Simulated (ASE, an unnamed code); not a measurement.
# I-4 (COD entry) Al2CdS4, size series (56 atoms): support functions against a reference, part 2 of 2

Wanted: errors and times of a linear-scaling basis for I-4 (COD entry) Al2CdS4, size series (56 atoms). A setting counts as converged where the r.m.s. difference of forces stays under 1 % of the r.m.s. force.

unnamed code; Kohn-Sham DFT, LDA, PAW (set soft_2), plane waves.

The cell: 16 Al, 8 Cd and 32 S. Only the Γ point is sampled, in a cell whose shortest periodic width is 10 Å.

So far. Step 2 (Plane-wave single point): Mean Löwdin charges: Al +0.54, Cd +1.33, S -0.49 e (they miss 0.90 % of the electrons, so they add up to more than the cell's charge). The largest share in the top eV of filled states is S p (93 % of the projected weight), and in the lowest eV of empty states Al p (38 % of the projected weight).

## 3. Structure statistics

These statistics describe the geometry on which the runs were made.

Density 3.06 g/cm³, 22.82 Å³ an atom.

g(r), total and by pair (bins of 0.2 Å):

```
r (Å)  total   S-S  S-Al  S-Cd  Al-Al  Al-Cd  Cd-Cd
 2.00   0.15  0.00  0.47  0.00   0.00   0.00   0.00
 2.20   1.16  0.00  3.17  0.77   0.00   0.00   0.00
 2.40   3.52  0.00  6.80  7.95   0.00   0.00   0.00
 2.60   0.65  0.00  0.92  2.16   0.00   0.00   0.00
 2.80   0.04  0.00  0.13  0.00   0.00   0.00   0.00
 3.00   0.00  0.00  0.00  0.00   0.00   0.00   0.00
 3.20   0.00  0.00  0.00  0.00   0.00   0.00   0.00
 3.40   0.05  0.16  0.00  0.00   0.00   0.00   0.00
 3.60   1.35  3.01  0.00  0.00   2.41   2.10   0.00
 3.80   2.86  5.14  0.00  0.00   5.21   9.26   0.00
 4.00   1.96  4.19  0.18  0.24   1.00   5.03   0.00
 4.20   0.88  0.46  1.06  1.90   0.23   0.69   0.00
 4.40   1.64  0.00  3.67  2.65   0.00   0.00   0.00
 4.60   1.79  0.00  3.44  4.04   0.00   0.00   0.00
 4.80   0.46  0.00  1.05  0.71   0.00   0.00   0.00
 5.00   0.22  0.32  0.04  0.00   0.00   1.26   0.00
 5.20   0.27  0.67  0.00  0.00   0.00   0.57   0.00
 5.40   0.44  0.72  0.00  0.00   1.35   0.56   2.65
 5.60   0.97  1.37  0.47  0.43   2.27   0.00   5.56
 5.80   1.16  0.18  1.94  2.59   0.47   0.00   0.00
 6.00   1.18  0.00  2.47  2.27   0.00   0.00   0.00
 6.20   0.30  0.18  0.52  0.21   0.41   0.00   0.41
 6.40   0.99  1.59  0.07  0.00   3.74   0.00   6.93
 6.60   1.96  3.48  0.61  0.40   3.72   1.90   4.76
 6.80   1.83  2.76  0.77  0.86   3.21   3.46   0.00
 7.00   0.81  0.62  1.23  0.90   0.49   0.24   0.00
 7.20   0.99  0.04  1.88  2.22   0.08   0.00   0.00
 7.40   0.59  0.54  0.60  0.70   0.00   1.22   0.00
```

Bonds by pair of elements; cutoffs follow the first minimum of g(r), held within bounds set by covalent radii, and pairs that aren't listed don't count as bonded:

```
pair A-B  cutoff (Å)  bonds  mean length (Å)  spread (Å)  shortest (Å)  B about A  A about B
    S-Al        3.01     64             2.36       0.119          2.04          2          4
    S-Cd        2.98     32             2.42       0.078          2.29          1          4
```

How many atoms have how many bonded neighbours:

```
element  mean   3   4
     Al     4   0  16
     Cd     4   0   8
      S     3  32   0
```

Bond angles (no mean is given where the spread exceeds 20°):

```
  angle  count  mean (°)  spread (°)
 S-Al-S     96       109         5.6
Al-S-Cd     64       108         5.1
 S-Cd-S     48       109         4.4
Al-S-Al     32       107           4
```

Rings of the network by King's shortest-path rule, up to 12 atoms, one path for each pair of neighbours; H, halogens, alkali and alkaline-earth atoms are left out, and the last column divides by all other atoms, bonded or not:

```
ring size (atoms)  rings  per network atom
                6     32             0.571
                8     16             0.286
```

For some of the pairs, g(r) has its first main peak near 3.82 Å (S-S), 2.36 Å (S-Al), 2.41 Å (S-Cd), 3.81 Å (Al-Al) and 3.86 Å (Al-Cd). With the cutoffs above, all Al atoms have 4, all Cd atoms have 4 and all S atoms have 3 bonded neighbours. The S-Al-S angle averages 109° with a spread of 6°. Rings of 6 atoms are the most common (67 % of those counted); sizes run from 6 to 8.

A closer look about Al32, which bears the longest force: 10 atoms, nearest first, numbered in the order of the input, with positions taken from that point.

```
atom      x      y      z  distance (Å)  bonds  Löwdin charge (e)     Fx     Fy  Fz (eV/Å)
Al32   0.00   0.00   0.00          0.00      4               0.54  -3.12   1.97       2.19
 S41   1.05  -1.35  -1.11          2.04      3              -0.48   2.18  -0.63      -2.57
 S39   1.17   1.40   1.47          2.34      3              -0.49  -0.89  -0.57       0.28
 S42  -1.44   1.47  -1.36          2.47      3              -0.50  -0.28  -1.20       0.42
 S40  -1.60  -1.22   1.45          2.48      3              -0.56   2.13  -0.48       0.08
 Al1   2.70   0.06  -2.41          3.62      4               0.51  -0.92  -0.74      -0.69
Cd20   2.60   2.78   0.14          3.81      4               1.31   0.28   0.48      -0.25
Al29  -2.97   0.03  -2.41          3.83      4               0.53   0.94   0.97      -0.44
 Cd6   2.60  -2.81   0.20          3.83      4               1.34  -0.06  -0.19      -1.21
Al44  -0.14   2.82   2.67          3.89      4               0.51  -0.71   0.13       0.51
```

The column of bonds counts only the pairs S-Al within 3.01 Å, S-Cd within 2.98 Å; other neighbours, such as metal atoms beside each other in a compound, aren't counted, and periodic images can show an atom twice.

## 4. Support functions medium

The cell is solved in localised support functions.

This step: Kohn-Sham DFT, LDA, PAW (set soft_2), localised support functions (medium) (unnamed code).

File input.yaml:

```yaml
crystal:
  lattice:
    - [11.128, 0.0, 0.0]
    - [0.0, 11.128, 0.0]
    - [0.0, 0.0, 10.32]
  atoms:
    [... the 56 atom lines of step 2 ...]
kpoints:
  mp_grid: { grid: [1, 1, 1] }
hamiltonian:
  xc: lda
scf:
  occupations: { method: fermi_dirac, width: 0.05 }
  eigensolver: { kind: { support_functions: { accuracy: medium } } }
  max_iter: 150
output:
  forces: true
  eigenvalues: true
```

Run with:

```
$ dft run input.yaml --threads 8 --pin off --max-ram 15872MiB --backend cpu --events-out ev --progress --plain --runs-dir out
```

Numbers of over 12 decimals in the logs are rounded to 6 here.

Output:

```text
Warning: scf.eigensolver.kind.support_functions: disabling space-group detection — the functions' gradient is summed over unrotated k-points, so no spatial operation reduces the k-mesh or symmetrises the density; time reversal is kept, so that k and −k are solved as one point where they differ and the mesh holds both, and exact exchange and, on two spinor components, a DFT+U term hold to it where the run has them: [...]
settings of this run that can trade accuracy for cost: scf.eigensolver.kind.support_functions [...]
[...]
Crystal: 56 atoms, lattice volume = 1277.950 Å³
Basis set: ecut = 420 eV, 24999 PW (Γ)
Bands: 240, of which v1, the nominal top of the filled ones, is band 200 counted from 1 (199 counted from 0)
Symmetry: 1 space group operations
k-points: 1
[...]
SCF iter   1: F=—  HF=-101007.286937 eV  |F-HF|=—  |Δ(HF+E_count)|=         —  Δρ=4.27e-2  dr2=2.61e1  ethr=1.00e-1
[...]
SCF iter  11: F=-101018.834163 eV  HF=-101018.834163 eV  |F-HF|=1.39e-7  |Δ(HF+E_count)|=   1.00e-6  Δρ=3.34e-6  dr2=2.56e-7  ethr=6.66e-10
SCF 1 converged in 11 iterations: F = -101018.847875 eV  dr2 = 2.56e-7
[...]
SCF converged after 11 iterations
Stability not checked: this state was not tested for a lower state beside it, because the mixer in use, unlike msr1, does not test its closes by its own steps (another_mixer; see scf.mixing.algorithm and scf.lower_state_search)
Free energy (F): -101018.847875 eV
[...]
Internal energy: -101018.847875 eV  (E = F + TS)
E sigma→0 (E₀):  -101018.847875 eV
Entropy (-TS):   -0.000000 eV (-0.000 meV/atom)
Fermi energy:    5.615823 eV
[...]
--- Forces (eV/Å), atoms counted from 1 ---
  atom   1  Al    -0.92497385    -0.73736617    -0.69378026
  atom   2  Al    -0.13395092     0.94870385    -0.44642505
  atom   3  Al    -0.19106900    -0.13468859     0.77142186
  atom   4  Al    -0.14038423     0.07564572     0.17127011
  atom   5  Cd    -0.15684678     0.37698879     0.23521766
  atom   6  Cd    -0.06306473    -0.19107097    -1.21470300
  atom   7  S     -2.22198243    -0.41267596     0.56709389
  atom   8  S      0.55708943    -0.69815121     1.59495340
  atom   9  S     -2.09377292    -0.63350551     0.93760953
  atom  10  S      1.29351423    -1.71890988    -0.47783191
  atom  11  S     -1.30528783    -0.60013903     1.14520544
  atom  12  S      2.20843638     0.65200004     1.54202585
  atom  13  S     -1.30492592     1.65101204    -1.29971973
  atom  14  S      0.55045769    -0.58298438     0.19791567
[...]
atom  55  S      0.06150907     1.53569631    -0.01355956
  atom  56  S      0.46748227    -1.57398252    -0.91211437
  max |Σ_I F_I| component: 1.46e-3 eV/Å
--- Band table (eV) ---
[...]
```

It took 25 s on 8 threads of Intel Xeon Platinum 8488C (Sapphire Rapids), shared host; peak memory 2.5 GiB.

The program notes that the band table was not solved further than the SCF left it and it switched symmetry off.

Keys that differ from the reference: support_functions.accuracy = "medium" and scf.max_iter = 150.

Forces differ from the reference by 0.19 meV/Å r.m.s., 0.018 % of their size, well within a tolerance of 1 %; the energy by -0.93 meV/atom. It took 25 s and 11 cycles; the reference's time can't be set against it, since the two runs asked for unlike analyses.

## 5. What each setting buys

Each row is set against the plane-wave reference (Kohn-Sham DFT, LDA, PAW (set soft_2), plane waves; r.m.s. force component 1.07 eV/Å). Energies are set beside the reference only for runs with its functional, potentials and electron count. Times are for 8 threads of Intel Xeon Platinum 8488C (Sapphire Rapids), shared host. The reference's time includes the DOS, the stress and grids, which some other runs skip.

```
                     run  Δ force, r.m.s. (meV/Å)  share of r.m.s. force (%)  Δ energy (meV/atom)  Δ gap (eV)  cycles   time  host memory (GiB)
               reference                        -                          -                    -           -       8  5.2 s                1.3
support functions medium                    0.191                     0.0178               -0.928      1.0e-4      11   25 s                2.5
```

## 6. What came out

```yaml
free_energy_per_atom: -1803.9071 eV/atom
density: 3.063 g/cm³
pressure: -3.253 GPa
r_m_s_force_component: 1.073 eV/Å
spacing_of_highest_filled_and_lowest_empty_level: 1.922 eV
wall_time_of_the_2_dft_runs: 30 s
```

Against plane waves at 420 eV, the forces differ by 0.19 meV/Å (0.018 %) with support functions medium. At 56 atoms the run with support functions medium takes roughly 4.8 times the time of plane waves (whose run also made extra analyses, so the like-for-like ratio is larger), in 11 SCF cycles against 8. Differences between support functions and plane waves include what basis error the plane-wave run still has.

The highest filled and lowest empty levels differ by 1.92 eV at Γ alone; the mesh holds the band edges only if they fold onto it, so the gap at this level can be narrower or closed, while local or semilocal functionals tend to narrow gaps against experiment. With the cutoffs above, all Al atoms have 4, all Cd atoms have 4 and all S atoms have 3 bonded neighbours.

Caveats: The geometry starts from published positions, was displaced at random and isn't relaxed at this level: its force components are 1.1 eV/Å r.m.s. The pressure of -3.3 GPa belongs to a cell and atoms that aren't relaxed at this level.

[Logs are printed without paths, hosts, clocks, repeated set-up lines and the standing remarks that a program may print on its own settings, such as how far it seeks lower states.]

[Hosts, paths, dates, database ids (printed as entryN), source tags and the programs' standing remarks are cut or masked in the printed files.]
